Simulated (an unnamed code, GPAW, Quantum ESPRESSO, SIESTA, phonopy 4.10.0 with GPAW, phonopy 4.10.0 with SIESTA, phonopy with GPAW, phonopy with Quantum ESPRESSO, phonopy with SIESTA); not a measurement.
# NiTe2 (Melonite): zone-centre modes from displaced atoms, part 2 of 2

Wanted: relaxed cell and Γ modes of NiTe2 (Melonite), from more than one program.

Quantum ESPRESSO 7.5; DFT LDA, plane waves, GBRV ultrasoft pseudopotentials (first level; the others are named where they enter).

So far, highest optical zone-centre mode (no LO-TO term) (cm⁻¹): step 5 (from forces to phonons, Quantum ESPRESSO LDA (own cell)) 232.

The database entry behind the starting cell differs from later determinations by our own check (c about 0.7 % long), so it need not match the best structure at ambient conditions.

### 8. From forces to phonons, GPAW LDA (own cell)

Level of this step: DFT LDA, scalar-relativistic, plane waves, GPAW PAW setups (phonopy 4.10.0 with GPAW).

phonons.py reads:

```python
import numpy as np
import phonopy

ph = phonopy.load('phonopy_disp.yaml', produce_fc=False, is_nac=False)
f = np.load('forces.npy')
ph.forces = f - f.mean(axis=1, keepdims=True)
ph.produce_force_constants()
ph.symmetrize_force_constants()
ph.run_qpoints([[0, 0, 0]])
print('THz', np.round(ph.qpoints.frequencies[0], 3))
ph.set_irreps([0, 0, 0], degeneracy_tolerance=0.05)
ph.show_irreps()
```

The run is started by

```sh
> python phonons.py
```

The program printed:

```text
THz [0.    0.    0.    2.76  2.76  4.553 6.438 6.913 6.913]

-------------------------------
  Irreducible representations
-------------------------------
q-point: [0. 0. 0.]
Point group: -3m
Point group at q-point: -3m

Original rotation matrices:

     1         2         3         4         5         6
 --------  --------  --------  --------  --------  --------
  1  0  0  -1  0  0   0 -1  0   0  1  0  -1  1  0   1 -1  0
  0  1  0   0 -1  0   1 -1  0  -1  1  0  -1  0  0   1  0  0
  0  0  1   0  0 -1   0  0  1   0  0 -1   0  0  1   0  0 -1

     7         8         9        10        11        12
 --------  --------  --------  --------  --------  --------
  0  1  0   0 -1  0   1 -1  0  -1  1  0  -1  0  0   1  0  0
  1  0  0  -1  0  0   0 -1  0   0  1  0  -1  1  0   1 -1  0
  0  0 -1   0  0  1   0  0 -1   0  0  1   0  0 -1   0  0  1

Transformation matrix:

 1.000  0.000  0.000
 0.000  1.000  0.000
 0.000  0.000  1.000

Rotation matrices after transformation matrix:

     E         i        C3        S6        C3        S6
 --------  --------  --------  --------  --------  --------
  1  0  0  -1  0  0   0 -1  0   0  1  0  -1  1  0   1 -1  0
  0  1  0   0 -1  0   1 -1  0  -1  1  0  -1  0  0   1  0  0
  0  0  1   0  0 -1   0  0  1   0  0 -1   0  0  1   0  0 -1

    C2'       sgd       C2'       sgd       C2'       sgd
 --------  --------  --------  --------  --------  --------
  0  1  0   0 -1  0   1 -1  0  -1  1  0  -1  0  0   1  0  0
  1  0  0  -1  0  0   0 -1  0   0  1  0  -1  1  0   1 -1  0
  0  0 -1   0  0  1   0  0 -1   0  0  1   0  0 -1   0  0  1

Character table:

  1 (  -0.000): Not found. Try adjusting tolerance value in IRREPS.
    ( 3,   0.0) ( 3, 180.0) ( 0,   0.0) ( 0,   0.0) ( 0,   0.0) ( 0,   0.0)
    ( 1, 180.0) ( 1,   0.0) ( 1, 180.0) ( 1,   0.0) ( 1, 180.0) ( 1,   0.0)

  4 (   2.760): Eg
    ( 2,   0.0) ( 2,   0.0) ( 1, 180.0) ( 1, 180.0) ( 1, 180.0) ( 1, 180.0)
    ( 0,   0.0) ( 0,   0.0) ( 0,   0.0) ( 0,   0.0) ( 0,   0.0) ( 0,   0.0)

  6 (   4.553): A1g
    ( 1,   0.0) ( 1,   0.0) ( 1,   0.0) ( 1,   0.0) ( 1,   0.0) ( 1,   0.0)
    ( 1,   0.0) ( 1,   0.0) ( 1,   0.0) ( 1,   0.0) ( 1,   0.0) ( 1,   0.0)

  7 (   6.438): A2u
    ( 1,   0.0) ( 1, 180.0) ( 1,   0.0) ( 1, 180.0) ( 1,   0.0) ( 1, 180.0)
    ( 1, 180.0) ( 1,   0.0) ( 1, 180.0) ( 1,   0.0) ( 1, 180.0) ( 1,   0.0)

  8 (   6.913): Eu
    ( 2,   0.0) ( 2, 180.0) ( 1, 180.0) ( 1,   0.0) ( 1, 180.0) ( 1,   0.0)
    ( 0,   0.0) ( 0,   0.0) ( 0,   0.0) ( 0,   0.0) ( 0,   0.0) ( 0,   0.0)
```

Numbers from this step:

- highest optical zone-centre mode (no LO-TO term): 230.6 cm⁻¹
- lowest optical zone-centre mode: 92.05 cm⁻¹

No LO-TO term; unit eigenvectors of the mass-weighted matrix. The modes at Γ (shares of kinetic energy by element, %):

```csv
mode,frequency (cm⁻¹),Ni %,Te %
1,0.0,19,81
2,0.0,19,81
3,0.0,19,81
4,92.0,0,100
5,92.0,0,100
6,151.9,0,100
7,214.7,81,19
8,230.6,81,19
9,230.6,81,19
```

The highest optical mode goes from 232.0 cm⁻¹ in the first level to 230.6 cm⁻¹, in a cell 1.5 % smaller.

### 9. The two compared: Quantum ESPRESSO LDA GBRV ultrasoft 45 (own cell) and GPAW LDA 600 (own cell)

Modes are matched by rank at each shared wavevector, so modes of unlike symmetry can be paired where their order differs.

Worked out from the results:

- root-mean-square difference: 1.03 cm⁻¹
- largest difference: 1.46 cm⁻¹

Mode numbers are those of the first run; the acoustic modes at Γ are left out. Frequencies side by side, by row:

```csv
q (reciprocal lattice),mode,Quantum ESPRESSO LDA GBRV ultrasoft 45 (own cell) (cm⁻¹),GPAW LDA 600 (own cell) (cm⁻¹)
0 0 0,4,92.31,92.05
0 0 0,5,92.31,92.05
0 0 0,6,150.4,151.9
0 0 0,7,214.5,214.7
0 0 0,8,232,230.6
0 0 0,9,232,230.6
```

The largest difference on the solved modes is 1.46 cm⁻¹, 0.63 % of the first level's highest frequency.

### 10. The level's own cell, SIESTA LDA DZP

A level has its own equilibrium cell, which is sought here; levels that aren't relaxed below take the first one's cell. Strictly confined atomic orbitals (DZP) keep the basis small; forces then carry an error of the basis and a ripple from the real-space grid.

This step: DFT LDA, numerical atomic orbitals (DZP), PseudoDojo norm-conserving pseudopotentials converted to PSML (SIESTA 5.4.2).

relax.py reads:

```python
import os
import numpy as np
from ase.io import read, write
from ase.units import Rydberg
from ase.calculators.siesta import Siesta
from ase.calculators.siesta.parameters import Species
from ase.constraints import FixSymmetry
from ase.optimize import BFGS
from ase.filters import FrechetCellFilter

def calculator(label):
    return Siesta(label='siesta', directory=label, command='mpirun -n 4 siesta < PREFIX.fdf > PREFIX.out', xc='PW92', basis_set='DZP',
                  energy_shift=0.005 * Rydberg, mesh_cutoff=800 * Rydberg, spin='non-polarized', pseudo_path=os.path.abspath('pseudo'), symlink_pseudos=True,
                  species=[Species(symbol=e, basis_set='DZP', pseudopotential=e + '.psml') for e in ['Ni', 'Te']],
                  fdf_arguments={'kgrid.MonkhorstPack': ['12 0 0 0.0', '0 12 0 0.0', '0 0 8 0.0'], 'SCF.DM.Tolerance': 1e-6, 'MaxSCFIterations': 200, 'SCF.MustConverge': True,
                                 'ElectronicTemperature': '0.1 eV', 'SCF.Mixer.Weight': 0.2, 'SCF.Mixer.History': 8, 'Diag.ParallelOverK': True,
                                 'Grid.CellSampling': ['0.5 0.5 0.0', '0.5 0.0 0.5', '0.0 0.5 0.5']})

atoms = read('POSCAR')
atoms.set_constraint(FixSymmetry(atoms, symprec=1e-3))
atoms.calc = calculator('relax')
opt = BFGS(FrechetCellFilter(atoms), trajectory='relax.traj')
if not opt.run(fmax=0.002, steps=80):
    raise RuntimeError('relaxation not converged')
print('cell', atoms.cell.cellpar().round(4), 'volume per atom', round(atoms.get_volume() / len(atoms), 4))
```

POSCAR reads:

```
Ni Te
 1.0000000000000000
     3.8178415923645268    0.0000000000000000    0.0000000000000000
    -1.9089207961822634    3.3063478066125134    0.0000000000000000
     0.0000000000000000    0.0000000000000000    5.0981594000000001
 Ni  Te 
   1   2
Direct
  0.0000000000000000  0.0000000000000000  0.0000000000000000
  0.3333333333333333  0.6666666666666665  0.2544716000000000
  0.6666666666666666  0.3333333333333333  0.7455284000000000
```

The run is started by

```sh
> python relax.py
```

The program printed:

```text
[clock times left out]
Step          Energy          fmax
BFGS:    0   -10255.502877        0.262885
BFGS:    1   -10255.504117        0.235646
BFGS:    2   -10255.509232        0.120762
[...]
BFGS:    9   -10255.513848        0.009463
BFGS:   10   -10255.513855        0.001584
cell [  3.7841   3.7841   5.2281  90.      90.     120.    ] volume per atom 21.6116
```

The steps of the relaxation:

```csv
step,energy less that of the first step (eV),largest force (eV/Å),volume (Å³)
1,0.0000,0.0964,64.35
2,-0.0012,0.0681,64.40
3,-0.0064,0.1163,64.73
4,-0.0073,0.1260,64.73
5,-0.0101,0.0930,64.62
6,-0.0105,0.0482,64.56
7,-0.0107,0.0202,64.56
8,-0.0108,0.0008,64.61
9,-0.0109,0.0125,64.72
10,-0.0110,0.0082,64.81
11,-0.0110,0.0016,64.83
```

```csv
"conventional cell, symmetrised",before,after,change
a (Å),3.818,3.784,-0.9 %
b (Å),3.818,3.784,-0.9 %
c (Å),5.098,5.228,+2.5 %
volume (Å³/atom),21.45,21.61,+0.7 %
```

The relaxed structure:

```
Ni Te
1.0
     3.78412    0.00000    0.00000
    -1.89206    3.27715    0.00000
     0.00000    0.00000    5.22813
Ni Te
1 2
Cartesian
  0.0000 0.0000 0.0000
  0.0000 2.1848 1.3272
  1.8921 1.0924 3.9010
```

Numbers from this step:

| Item | Value |
| --- | --- |
| volume per atom | 21.61 Å³ |

Its volume is 0.7 % above that of the first level.

### 11. Forces on displaced atoms, SIESTA LDA DZP (own cell)

forces.py reads:

```python
import os
import numpy as np
from ase.io import read, write
from ase.units import Rydberg
from ase.calculators.siesta import Siesta
from ase.calculators.siesta.parameters import Species
from glob import glob

def calculator(label):
    return Siesta(label='siesta', directory=label, command='mpirun -n 4 siesta < PREFIX.fdf > PREFIX.out', xc='PW92', basis_set='DZP',
                  energy_shift=0.005 * Rydberg, mesh_cutoff=800 * Rydberg, spin='non-polarized', pseudo_path=os.path.abspath('pseudo'), symlink_pseudos=True,
                  species=[Species(symbol=e, basis_set='DZP', pseudopotential=e + '.psml') for e in ['Ni', 'Te']],
                  fdf_arguments={'kgrid.MonkhorstPack': ['12 0 0 0.0', '0 12 0 0.0', '0 0 8 0.0'], 'SCF.DM.Tolerance': 1e-6, 'MaxSCFIterations': 200, 'SCF.MustConverge': True,
                                 'ElectronicTemperature': '0.1 eV', 'SCF.Mixer.Weight': 0.2, 'SCF.Mixer.History': 8, 'Diag.ParallelOverK': True,
                                 'Grid.CellSampling': ['0.5 0.5 0.0', '0.5 0.0 0.5', '0.0 0.5 0.5']})

forces = []
for name in sorted(glob('POSCAR-*')):
    atoms = read(name, format='vasp')
    atoms.calc = calculator(name.replace('POSCAR', 'disp'))
    forces.append(atoms.get_forces())
    print(name, 'energy', round(atoms.get_potential_energy(), 6), 'eV  largest force', round(float(abs(forces[-1]).max()), 5), 'eV/A', flush=True)
np.save('forces.npy', np.array(forces))
```

POSCAR reads:

```
Ni Te
 1.0000000000000000
     3.7841250109143512    0.0000000000000000    0.0000000000000000
    -1.8920625054571758    3.2771483905478940    0.0000000000000000
     0.0000000000000000    0.0000000000000000    5.2281285000000004
 Ni  Te 
   1   2
Direct
  0.0000000000000000  0.0000000000000000  0.0000000000000000
  0.3333333333333333  0.6666666666666666  0.2538513000000000
  0.6666666666666666  0.3333333333333333  0.7461487000000000
```

displace.py reads:

```python
import phonopy
from phonopy.interface.calculator import read_crystal_structure, write_supercells_with_displacements

cell, info = read_crystal_structure('POSCAR', interface_mode='vasp')
ph = phonopy.Phonopy(cell, supercell_matrix=[1, 1, 1], primitive_matrix='P')
ph.generate_displacements(distance=0.02)
write_supercells_with_displacements('vasp', ph.supercell, ph.supercells_with_displacements)
ph.save('phonopy_disp.yaml')
print(len(ph.supercells_with_displacements), 'displaced supercells of', len(ph.supercell), 'atoms')
```

The run is started by

```sh
> python displace.py
> python forces.py
```

The program printed:

```text
POSCAR-001 energy -10255.45842 eV  largest force 0.13638 eV/A
POSCAR-002 energy -10255.45832 eV  largest force 0.13193 eV/A
POSCAR-003 energy -10255.459209 eV  largest force 0.13991 eV/A
```

Worked out from the results:

```yaml
net_force_left_over_by_displaced_cell: 3.80e-4, 2.40e-4, 2.20e-4 eV/Å
```

The largest force components lie between 0.13 and 0.14 eV/Å.

### 12. From forces to phonons, SIESTA LDA DZP (own cell)

phonons.py is that of step 8.

The run is started by

```sh
> python phonons.py
```

The program printed:

```text
THz [-0.     0.     0.     3.062  3.062  4.906  6.567  7.085  7.085]

-------------------------------
  Irreducible representations
-------------------------------
q-point: [0. 0. 0.]
Point group: -3m
Point group at q-point: -3m

Original rotation matrices:

     1         2         3         4         5         6
 --------  --------  --------  --------  --------  --------
  1  0  0  -1  0  0   0 -1  0   0  1  0  -1  1  0   1 -1  0
  0  1  0   0 -1  0   1 -1  0  -1  1  0  -1  0  0   1  0  0
  0  0  1   0  0 -1   0  0  1   0  0 -1   0  0  1   0  0 -1

     7         8         9        10        11        12
 --------  --------  --------  --------  --------  --------
[...]
Transformation matrix:

 1.000 -0.000  0.000
 0.000  1.000  0.000
 0.000  0.000  1.000

Rotation matrices after transformation matrix:

     E         i        C3        S6        C3        S6
 --------  --------  --------  --------  --------  --------
[...]
C2'       sgd       C2'       sgd       C2'       sgd
 --------  --------  --------  --------  --------  --------
[...]
1  0  0  -1  0  0   0 -1  0   0  1  0  -1  1  0   1 -1  0
  0  0 -1   0  0  1   0  0 -1   0  0  1   0  0 -1   0  0  1

Character table:

  1 (  -0.000): Not found. Try adjusting tolerance value in IRREPS.
    ( 3,   0.0) ( 3, 180.0) ( 0,   0.0) ( 0,   0.0) ( 0,   0.0) ( 0,   0.0)
    ( 1, 180.0) ( 1,   0.0) ( 1, 180.0) ( 1,   0.0) ( 1, 180.0) ( 1,   0.0)

  4 (   3.062): Eg
    ( 2,   0.0) ( 2,   0.0) ( 1, 180.0) ( 1, 180.0) ( 1, 180.0) ( 1, 180.0)
[...]
6 (   4.906): A1g
[...]
7 (   6.567): A2u
[...]
8 (   7.085): Eu
    ( 2,   0.0) ( 2, 180.0) ( 1, 180.0) ( 1,   0.0) ( 1, 180.0) ( 1,   0.0)
    ( 0,   0.0) ( 0,   0.0) ( 0,   0.0) ( 0,   0.0) ( 0,   0.0) ( 0,   0.0)
```

Worked out from the results:

```yaml
highest_optical_zone_centre_mode_no_lo_to_term: 236.3 cm⁻¹
lowest_optical_zone_centre_mode: 102.2 cm⁻¹
```

No LO-TO term; unit eigenvectors of the mass-weighted matrix. The modes at Γ (shares of kinetic energy by element, %):

```csv
mode,frequency (cm⁻¹),Ni %,Te %
1,0.0,19,81
2,0.0,19,81
3,0.0,19,81
4,102.2,0,100
5,102.2,0,100
6,163.7,0,100
7,219.0,81,19
8,236.3,81,19
9,236.3,81,19
```

The highest optical mode goes from 232 cm⁻¹ in the first level to 236 cm⁻¹, in a cell 0.7 % larger.

### 13. Side by side: Quantum ESPRESSO LDA GBRV ultrasoft 45 (own cell) and SIESTA LDA DZP (own cell)

Modes are paired by rank here, not by symmetry.

Numbers from this step:

| Property | Result |
| --- | --- |
| root-mean-square difference | 8.43 cm⁻¹ |
| largest difference | 13.24 cm⁻¹ |

Mode numbers are those of the first run; the acoustic modes at Γ are left out. Frequencies side by side, by row:

```csv
q (reciprocal lattice),mode,Quantum ESPRESSO LDA GBRV ultrasoft 45 (own cell) (cm⁻¹),SIESTA LDA DZP (own cell) (cm⁻¹)
0 0 0,4,92.31,102.2
0 0 0,5,92.31,102.2
0 0 0,6,150.4,163.7
0 0 0,7,214.5,219
0 0 0,8,232,236.3
0 0 0,9,232,236.3
```

The largest difference on the solved modes is 13.2 cm⁻¹, 5.7 % of the first level's highest frequency, between 150 and 164 cm⁻¹ as paired by rank.

### 14. The ladder

Results are set side by side.

Optical modes at the zone centre, no LO-TO term. Levels:

```csv
level,volume (Å³/atom),highest (cm⁻¹),median (cm⁻¹),lowest optical (cm⁻¹),imaginary modes
Quantum ESPRESSO LDA GBRV ultrasoft 45 (own cell),21.45,232,182.5,92.3,0
GPAW LDA 600 (own cell),21.14,230.6,183.3,92,0
SIESTA LDA DZP (own cell),21.61,236.3,191.3,102.2,0
```

The highest mode spans 230.6 to 236.3 cm⁻¹ over the rows.

### 15. Results

* space group after relaxation: P-3m1
* highest and lowest optical mode, Quantum ESPRESSO LDA GBRV ultrasoft 45 (own cell): 232 and 92 cm⁻¹
* highest and lowest optical mode, GPAW LDA 600 (own cell): 231 and 92 cm⁻¹
* highest and lowest optical mode, SIESTA LDA DZP (own cell): 236 and 102 cm⁻¹
* highest optical zone-centre mode (no LO-TO term) (first level): 232 cm⁻¹

**Reading.** With Quantum ESPRESSO LDA the optical modes of NiTe2 (Melonite) at the zone centre run from 92 to 232 cm⁻¹, so it is stable at Γ. Each in its own relaxed cell, GPAW LDA 600 misses Quantum ESPRESSO LDA GBRV ultrasoft 45 by 0.44 %, and SIESTA LDA DZP, the farthest, misses it by 3.6 % of its highest frequency (root mean square). GPAW LDA 600 (own cell) and SIESTA LDA DZP (own cell) stand 3.6 % apart by the same measure. Where modes are paired by rank, a crossing of modes can hide larger changes than these shares show. No row of the table has an imaginary mode at the zone centre; other wavevectors were not solved. These are harmonic frequencies at zero temperature: anharmonic shifts and linewidths and thermal expansion are left out. Spin-orbit coupling is left out, which can matter for the heavy elements here. In a metal the frequencies hang on the k mesh and the smearing, most of all near Kohn anomalies. The runs are without spin polarisation, although the cell has an odd electron count or an open d or f shell, so a magnetic state was not tested. The unnamed code's run uses PAW files made for PBE under another functional. The electrons are smeared by 0.1 eV in the forces, which acts like an electron temperature; in a metal or semimetal, modes can move by several per cent with it and with the k mesh.

[Host names and launcher messages were left out of these logs when they were recorded.]

[Logs are printed without paths, hosts, clocks, repeated set-up lines and the standing remarks that a program may print on its own settings, such as how far it seeks lower states.]

[Hosts, paths, dates, database ids (printed as entryN), source tags and the programs' standing remarks are cut or masked in the printed files.]
